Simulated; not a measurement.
# Grüneisen parameters and expansion of CaF2 (Fluorite, Fm-3m), part 4 of 5

Which modes of CaF2 (Fluorite) drive its thermal expansion?

What experiment has found for this phase:
- heat capacity C_P per formula unit 68.7 J/mol/K near room temperature (given in “High-Throughput Prediction of Finite-Temperature Properties using the Quasi-Harmonic Approximation”, 2016, arXiv:1603.06924)

DFT LDA, scalar-relativistic, plane waves, PAW.

So far, highest frequency (cm⁻¹): step 5 (phonons, V/V0 1) 487.

## Step 9: Phonons, V/V0 0.985

The same q-mesh and k-mesh are kept at every volume, so that much of their error can cancel in the differences.

Contents of input.yaml:

```yaml
crystal:
  lattice:
    - [0.0, 2.649607158, 2.649607158]
    - [2.649607158, 0.0, 2.649607158]
    - [2.649607158, 2.649607158, 0.0]
  atoms:
    - { symbol: Ca, position: [0.0, 0.0, 0.0] }
    - { symbol: F, position: [0.25, 0.25, 0.25] }
    - { symbol: F, position: [0.75, 0.75, 0.75] }
kpoints:
  mp_grid: { grid: [8, 8, 8] }
hamiltonian:
  xc: lda
scf:
  occupations: { method: fixed }
output:
  eigenvalues: true
phonons:
  method: dfpt
  dielectric: true
  rigid_motions: translations
  qmesh: [4, 4, 4]
  temperatures: { t_max: 1000, t_step: 50 }
  qpath:
    path:
      - [[0.0, 0.0, 0.0], [0.5, 0.0, 0.5], [0.625, 0.25, 0.625]]
      - [[0.375, 0.375, 0.75], [0.0, 0.0, 0.0], [0.5, 0.5, 0.5], [0.5, 0.25, 0.75], [0.5, 0.0, 0.5]]
    npoints: 10
```

The run is started by

```console
> dft run input.yaml --threads 8 --pin off --max-ram 30720MiB --backend cpu --events-out ev --progress --plain --runs-dir out
```

Numbers of over 12 decimals in the logs are rounded to 6 here.

What it wrote:

```text
[...]
Crystal: 3 atoms, lattice volume = 37.203 Å³
Basis set: ecut = 420 eV, 725 PW (Γ), exchange–correlation on 54×54×54 points (8 copies of the dense FFT grid, shifted against one another)
Bands: 16, of which v1, the nominal top of the filled ones, is band 12 counted from 1 (11 counted from 0)
Symmetry: 48 space group operations
[...]
ω (cm⁻¹)  modes    IR ((D/Å)²/amu)
[...]
495.14      1             6.7263
  optical modes at Γ + LO–TO along q̂ = [0.0000, 0.0000, 1.0000]:
      ω (cm⁻¹)  modes    IR ((D/Å)²/amu)
        288.38      2            13.4526
        347.40      3             0.0000
        495.14      1             6.7263
--- Phonons (arbitrary-q DFPT): 8 irreducible q on the 4×4×4 mesh ---
[...]
interpolated dispersion: 63 rows × 9 modes
[...]
[key lines of the parts left out:]
SCF converged after 7 iterations
Free energy (F): -3366.653074 eV
Fermi energy:    3.814883 eV
```

Wall time 40 s (8 threads of Arm Neoverse V1, shared host); peak memory 1 GiB; 5 min of CPU time.

LO-TO term included. Phonon branches along the path, in cm⁻¹:

| point | branch 1 | branch 2 | branch 3 | branch 4 | branch 5 | branch 6 | branch 7 | branch 8 | branch 9 |
| --- | --- | --- | --- | --- | --- | --- | --- | --- | --- |
| Γ | 0 | 0 | 0 | 288 | 288 | 347 | 347 | 347 | 495 |
| halfway | 107 | 107 | 218 | 268 | 268 | 280 | 354 | 354 | 468 |
| X | 167 | 200 | 200 | 210 | 210 | 340 | 361 | 361 | 413 |
| halfway | 170 | 197 | 216 | 217 | 217 | 331 | 358 | 359 | 410 |
| U | 177 | 187 | 234 | 236 | 252 | 308 | 350 | 354 | 402 |
| jump to K | 177 | 187 | 234 | 236 | 252 | 308 | 350 | 354 | 402 |
| halfway | 119 | 128 | 212 | 269 | 308 | 313 | 318 | 352 | 444 |
| Γ | 0 | 0 | 0 | 288 | 288 | 347 | 347 | 347 | 495 |
| halfway | 101 | 101 | 180 | 292 | 292 | 333 | 335 | 335 | 456 |
| L | 147 | 147 | 286 | 302 | 302 | 313 | 313 | 357 | 357 |
| halfway | 169 | 195 | 227 | 256 | 305 | 306 | 316 | 359 | 391 |
| W | 183 | 196 | 210 | 266 | 266 | 306 | 306 | 375 | 398 |
| halfway | 173 | 205 | 205 | 222 | 239 | 323 | 345 | 366 | 407 |
| X | 167 | 200 | 200 | 210 | 210 | 340 | 361 | 361 | 413 |

The phonon branches as a text plot (rows in cm⁻¹):

```
    485 |******                   *********
    464 |      **                *         **
    444 |        *              *            *
    423 |         *****        *              *                 *
    402 |              ********                *       *********
    382 |                                       *   ***  ***
    361 |   *********************                ********   *****
    340 |***        ****  ***    ************   *           ** **
    320 |   *     **    **   *****           **********    * **
    299 |    **           ** *********    *******************
    278 |******* *         **** **********      *****    * *
    258 |      ***        ******               *    **********
    237 |         **    ****   *              *      **     ***
    217 |      * *  *****       *            *         * ********
    196 |         *********                           ***********
    175 |    **   ***********    *          *       **** ********
    155 |        *           ***           *    ******
    134 |   *   *              ** **          **
    113 |      *                **        *  *
     93 |  * **                  *  *      **
     72 |   *                     **     **
     52 | **                        **   *
     31 | *                          *  *
     10 |*                            **
         Γ           X  U|K            Γ         L        W     X
```

No mode is imaginary beyond numerical noise at the solved wavevectors. The highest zone-centre mode (no LO–TO term) moved by +2.5 % for a volume change of -1.5 %.

## Step 10: Single point at a scaled cell, V/V0 1.03

Symmetry fixes every atom, so a single point at the scaled cell gives the energy and pressure of this member.

The cell differs from the one that the last finished run ended in (a 3.747 → 3.803 Å, b 3.747 → 3.803 Å, c 3.747 → 3.803 Å).

input.yaml, the sections that differ from step 9:

```yaml
crystal:
  lattice:
    - [0.0, 2.6893571842, 2.6893571842]
    - [2.6893571842, 0.0, 2.6893571842]
    - [2.6893571842, 2.6893571842, 0.0]
  atoms:
    - { symbol: Ca, position: [0.0, 0.0, 0.0] }
    - { symbol: F, position: [0.25, 0.25, 0.25] }
    - { symbol: F, position: [0.75, 0.75, 0.75] }
output:
  forces: true
  stress: true
  eigenvalues: true
# kpoints, hamiltonian, scf: as in step 9
# phonons: removed
```

What it wrote:

```text
[...]
Crystal: 3 atoms, lattice volume = 38.902 Å³
Basis set: ecut = 420 eV, 749 PW (Γ)
Bands: 16, of which v1, the nominal top of the filled ones, is band 12 counted from 1 (11 counted from 0)
Symmetry: 48 space group operations
[...]
k-points: 29 of 512
[...]
--- Band table (eV; the first three rows and the last of 29) ---
  k-point 0: bands = [... 8 lower, 1.0367, 3.0803, 3.0803, 3.0803, 10.5476, 12.5648, 12.5648, 14.9110]
  k-point 1: bands = [... 8 lower, 1.1825, 2.8814, 3.0025, 3.0025, 10.9607, 12.6029, 12.6029, 14.7463]
  k-point 2: bands = [... 8 lower, 1.5283, 2.4677, 2.8054, 2.8054, 11.8822, 12.6924, 12.6924, 14.4736]
  k-point 28: bands = [... 8 lower, 2.2361, 2.2361, 3.0391, 3.2488, 11.7016, 13.2251, 13.4840, 13.4840]
[key lines of the parts left out:]
SCF converged after 6 iterations
Free energy (F): -3366.645452 eV
Fermi energy:    3.347985 eV
P = ⅓ Tr σ = -2.8032 GPa (-28.032 kbar)
```

The job ended after 0.32 s (8 threads; peak memory 0.29 GiB).

The run ends at a pressure of -2.80 GPa.

## Step 11: Phonons, V/V0 1.03

Phonons at this volume give one point of F(V, T); meshes stay fixed along the series.

input.yaml, the sections that differ from step 10:

```yaml
output:
  eigenvalues: true
phonons:
  method: dfpt
  dielectric: true
  rigid_motions: translations
  qmesh: [4, 4, 4]
  temperatures: { t_max: 1000, t_step: 50 }
  qpath:
    path:
      - [[0.0, 0.0, 0.0], [0.5, 0.0, 0.5], [0.625, 0.25, 0.625]]
      - [[0.375, 0.375, 0.75], [0.0, 0.0, 0.0], [0.5, 0.5, 0.5], [0.5, 0.25, 0.75], [0.5, 0.0, 0.5]]
    npoints: 10
# crystal, kpoints, hamiltonian, scf: as in step 10
```

What it wrote:

```text
[...]
Crystal: 3 atoms, lattice volume = 38.902 Å³
Basis set: ecut = 420 eV, 749 PW (Γ), exchange–correlation on 54×54×54 points (8 copies of the dense FFT grid, shifted against one another)
Bands: 16, of which v1, the nominal top of the filled ones, is band 12 counted from 1 (11 counted from 0)
Symmetry: 48 space group operations
[...]
ω (cm⁻¹)  modes    IR ((D/Å)²/amu)
[...]
470.38      1             6.6628
  optical modes at Γ + LO–TO along q̂ = [0.0000, 0.0000, 1.0000]:
      ω (cm⁻¹)  modes    IR ((D/Å)²/amu)
        256.46      2            13.3257
        322.83      3             0.0000
        470.38      1             6.6628
--- Phonons (arbitrary-q DFPT): 8 irreducible q on the 4×4×4 mesh ---
[...]
interpolated dispersion: 63 rows × 9 modes
[...]
[key lines of the parts left out:]
SCF converged after 7 iterations
Free energy (F): -3366.645452 eV
Fermi energy:    3.348035 eV
```

Elapsed: 42 s, on 8 threads; peak memory 1 GiB.

No mode is imaginary beyond numerical noise at the solved wavevectors. The highest zone-centre mode (no LO–TO term) moved by -4.8 % for a volume change of +3.0 %.

## Step 12: A cell at another volume, V/V0 0.97

Symmetry fixes every atom, so a single point at the scaled cell gives the energy and pressure of this member.

The cell differs from the one that the last finished run ended in (a 3.803 → 3.728 Å, b 3.803 → 3.728 Å, c 3.803 → 3.728 Å).

input.yaml, the sections that differ from step 11:

```yaml
crystal:
  lattice:
    - [0.0, 2.6360885189, 2.6360885189]
    - [2.6360885189, 0.0, 2.6360885189]
    - [2.6360885189, 2.6360885189, 0.0]
  atoms:
    - { symbol: Ca, position: [0.0, 0.0, 0.0] }
    - { symbol: F, position: [0.25, 0.25, 0.25] }
    - { symbol: F, position: [0.75, 0.75, 0.75] }
output:
  forces: true
  stress: true
  eigenvalues: true
# kpoints, hamiltonian, scf: as in step 11
# phonons: removed
```

What it wrote:

```text
[...]
Crystal: 3 atoms, lattice volume = 36.636 Å³
Basis set: ecut = 420 eV, 725 PW (Γ)
Bands: 16, of which v1, the nominal top of the filled ones, is band 12 counted from 1 (11 counted from 0)
Symmetry: 48 space group operations
[...]
k-points: 29 of 512
[...]
--- Band table (eV; the first three rows and the last of 29) ---
  k-point 0: bands = [... 8 lower, 1.4581, 3.7054, 3.7054, 3.7054, 11.5539, 13.4120, 13.4120, 16.0359]
  k-point 1: bands = [... 8 lower, 1.6291, 3.4943, 3.6207, 3.6207, 11.9771, 13.4579, 13.4579, 15.8561]
  k-point 2: bands = [... 8 lower, 2.0275, 3.0552, 3.4109, 3.4109, 12.8969, 13.5631, 13.5631, 15.5647]
  k-point 28: bands = [... 8 lower, 2.8070, 2.8070, 3.6405, 3.8727, 12.5091, 14.1466, 14.4956, 14.4956]
[key lines of the parts left out:]
SCF converged after 6 iterations
Free energy (F): -3366.644488 eV
Fermi energy:    3.981047 eV
P = ⅓ Tr σ = 3.3038 GPa (33.038 kbar)
```

Run time: 0.32 s. Hardware: 8 threads; peak memory 0.29 GiB.

The run ends at a pressure of 3.30 GPa.

## Step 13: Lattice dynamics at this volume, V/V0 0.97

The same q-mesh and k-mesh are kept at every volume, so that much of their error can cancel in the differences.

input.yaml, the sections that differ from step 12:

```yaml
output:
  eigenvalues: true
phonons:
  method: dfpt
  dielectric: true
  rigid_motions: translations
  qmesh: [4, 4, 4]
  temperatures: { t_max: 1000, t_step: 50 }
  qpath:
    path:
      - [[0.0, 0.0, 0.0], [0.5, 0.0, 0.5], [0.625, 0.25, 0.625]]
      - [[0.375, 0.375, 0.75], [0.0, 0.0, 0.0], [0.5, 0.5, 0.5], [0.5, 0.25, 0.75], [0.5, 0.0, 0.5]]
    npoints: 10
# crystal, kpoints, hamiltonian, scf: as in step 12
```

What it wrote:

```text
[...]
Crystal: 3 atoms, lattice volume = 36.636 Å³
Basis set: ecut = 420 eV, 725 PW (Γ), exchange–correlation on 50×50×50 points (8 copies of the dense FFT grid, shifted against one another)
Bands: 16, of which v1, the nominal top of the filled ones, is band 12 counted from 1 (11 counted from 0)
Symmetry: 48 space group operations
[...]
ω (cm⁻¹)  modes    IR ((D/Å)²/amu)
[...]
504.01      1             6.7505
  optical modes at Γ + LO–TO along q̂ = [0.0000, 0.0000, 1.0000]:
      ω (cm⁻¹)  modes    IR ((D/Å)²/amu)
        299.47      2            13.5011
        356.07      3             0.0000
        504.01      1             6.7505
--- Phonons (arbitrary-q DFPT): 8 irreducible q on the 4×4×4 mesh ---
[...]
interpolated dispersion: 63 rows × 9 modes
[...]
[key lines of the parts left out:]
SCF converged after 7 iterations
Free energy (F): -3366.644487 eV
Fermi energy:    3.981083 eV
```

Run time: 40 s. Hardware: 8 threads; peak memory 1 GiB.

No mode is imaginary beyond numerical noise at the solved wavevectors. The highest zone-centre mode (no LO–TO term) moved by +5.1 % for a volume change of -3.0 %.

## Step 14: Single point at a scaled cell, V/V0 1.05

Symmetry fixes every atom, so a single point at the scaled cell gives the energy and pressure of this member.

The cell differs from the one that the last finished run ended in (a 3.728 → 3.828 Å, b 3.728 → 3.828 Å, c 3.728 → 3.828 Å).

Contents of input.yaml:

```yaml
crystal:
  lattice:
    - [0.0, 2.7066525611, 2.7066525611]
    - [2.7066525611, 0.0, 2.7066525611]
    - [2.7066525611, 2.7066525611, 0.0]
  atoms:
    - { symbol: Ca, position: [0.0, 0.0, 0.0] }
    - { symbol: F, position: [0.25, 0.25, 0.25] }
    - { symbol: F, position: [0.75, 0.75, 0.75] }
kpoints:
  mp_grid: { grid: [8, 8, 8] }
hamiltonian:
  xc: lda
scf:
  occupations: { method: fixed }
output:
  forces: true
  stress: true
  eigenvalues: true
  write_density: true
  write_potential: true
  elf: true
  volumetric_format: npy
```

What it wrote:

```text
[...]
Crystal: 3 atoms, lattice volume = 39.658 Å³
Basis set: ecut = 420 eV, 749 PW (Γ)
Bands: 16, of which v1, the nominal top of the filled ones, is band 12 counted from 1 (11 counted from 0)
Symmetry: 48 space group operations
[...]
k-points: 29 of 512
[...]
--- Band table (eV; the first three rows and the last of 29) ---
  k-point 0: bands = [... 8 lower, 0.9076, 2.8899, 2.8899, 2.8899, 10.2380, 12.3005, 12.3005, 14.5632]
  k-point 1: bands = [... 8 lower, 1.0459, 2.6945, 2.8134, 2.8134, 10.6476, 12.3363, 12.3363, 14.4030]
  k-point 2: bands = [... 8 lower, 1.3762, 2.2889, 2.6207, 2.6207, 11.5682, 12.4213, 12.4213, 14.1361]
  k-point 28: bands = [... 8 lower, 2.0618, 2.0618, 2.8548, 3.0579, 11.4510, 12.9384, 13.1709, 13.1709]
[key lines of the parts left out:]
SCF converged after 6 iterations
Free energy (F): -3366.628741 eV
Fermi energy:    3.154608 eV
P = ⅓ Tr σ = -4.4254 GPa (-44.254 kbar)
```

Elapsed: 0.39 s, on 8 threads; peak memory 0.3 GiB; 1.7 s of CPU time.

The run ends at a pressure of -4.43 GPa.

## Step 15: Phonons, V/V0 1.05

The same q-mesh and k-mesh are kept at every volume, so that much of their error can cancel in the differences.

input.yaml, the sections that differ from step 14:

```yaml
output:
  eigenvalues: true
phonons:
  method: dfpt
  dielectric: true
  rigid_motions: translations
  qmesh: [4, 4, 4]
  temperatures: { t_max: 1000, t_step: 50 }
  qpath:
    path:
      - [[0.0, 0.0, 0.0], [0.5, 0.0, 0.5], [0.625, 0.25, 0.625]]
      - [[0.375, 0.375, 0.75], [0.0, 0.0, 0.0], [0.5, 0.5, 0.5], [0.5, 0.25, 0.75], [0.5, 0.0, 0.5]]
    npoints: 10
# crystal, kpoints, hamiltonian, scf: as in step 14
```

What it wrote:

```text
[...]
Crystal: 3 atoms, lattice volume = 39.658 Å³
Basis set: ecut = 420 eV, 749 PW (Γ), exchange–correlation on 54×54×54 points (8 copies of the dense FFT grid, shifted against one another)
Bands: 16, of which v1, the nominal top of the filled ones, is band 12 counted from 1 (11 counted from 0)
Symmetry: 48 space group operations
[...]
ω (cm⁻¹)  modes    IR ((D/Å)²/amu)
[...]
460.20      1             6.6387
  optical modes at Γ + LO–TO along q̂ = [0.0000, 0.0000, 1.0000]:
      ω (cm⁻¹)  modes    IR ((D/Å)²/amu)
        242.84      2            13.2774
        312.64      3             0.0000
        460.20      1             6.6387
--- Phonons (arbitrary-q DFPT): 8 irreducible q on the 4×4×4 mesh ---
[...]
interpolated dispersion: 63 rows × 9 modes
[...]
[key lines of the parts left out:]
SCF converged after 7 iterations
Free energy (F): -3366.628741 eV
Fermi energy:    3.154662 eV
```

The job ended after 44 s (8 threads; peak memory 1 GiB).

LO-TO term included. Phonon branches along the path, in cm⁻¹:

| point | branch 1 | branch 2 | branch 3 | branch 4 | branch 5 | branch 6 | branch 7 | branch 8 | branch 9 |
| --- | --- | --- | --- | --- | --- | --- | --- | --- | --- |
| Γ | 0 | 0 | 0 | 243 | 243 | 313 | 313 | 313 | 460 |
| halfway | 97 | 97 | 201 | 228 | 228 | 247 | 316 | 316 | 434 |
| X | 130 | 174 | 174 | 185 | 185 | 315 | 319 | 319 | 381 |
| halfway | 134 | 182 | 182 | 182 | 199 | 306 | 316 | 319 | 378 |
| U | 142 | 174 | 200 | 202 | 229 | 282 | 307 | 319 | 369 |
| jump to K | 142 | 174 | 200 | 202 | 229 | 282 | 307 | 319 | 369 |
| halfway | 107 | 123 | 188 | 232 | 261 | 279 | 280 | 320 | 412 |
| Γ | 0 | 0 | 0 | 243 | 243 | 313 | 313 | 313 | 460 |
| halfway | 97 | 97 | 158 | 247 | 247 | 299 | 299 | 302 | 425 |
| L | 142 | 142 | 239 | 266 | 266 | 268 | 268 | 327 | 344 |
| halfway | 158 | 181 | 192 | 220 | 258 | 269 | 288 | 331 | 357 |
| W | 148 | 160 | 191 | 253 | 253 | 262 | 262 | 336 | 365 |
| halfway | 137 | 169 | 188 | 205 | 206 | 297 | 304 | 326 | 374 |
| X | 130 | 174 | 174 | 185 | 185 | 315 | 319 | 319 | 381 |

The phonon branches as a text plot (rows in cm⁻¹):

```
    451 |******                   *********
    431 |      **                *         **
    412 |        *              *            *
    393 |         ***          *              *
    374 |            **********                *         ********
    355 |                                       *    ****
    336 |                   ***                  *************
    316 |*******************   ************     *             ***
    297 |  **     **   ******    ***       *****     **     ***
    278 |    **           *  ****             *** *******  **
    259 |        *         *********          **************
    240 |********          *******************  *****   *  *
    221 |      ***       ***   *               *   *****    **
    201 |      *  ***  ****                   *      **       *
    182 |        *   ******     *            *       ************
    163 |    **   ***      **    *          *       * *********
    144 |         ***   ********                ******   ******
    125 |   *   **   ***       ** **       *  **               **
    105 |      *                **        * **
     86 |  * **                  ****      *
     67 |   *                     **     **
     48 | **                        **   *
     29 | *                          *  *
     10 |*                            **
         Γ           X  U|K            Γ         L        W     X
```

No mode is imaginary beyond numerical noise at the solved wavevectors. The highest zone-centre mode (no LO–TO term) moved by -7.8 % for a volume change of +5.0 %.

[end of part 4 of 5]

[Logs are printed without paths, hosts, clocks, repeated set-up lines and the standing remarks that a program may print on its own settings, such as how far it seeks lower states.]

[Hosts, paths, dates, database ids (printed as entryN), source tags and the programs' standing remarks are cut or masked in the printed files.]

[A step with changed settings may run another functional than the one named; its input shows which.]

[Of the runs on displaced cells, only some may be shown.]
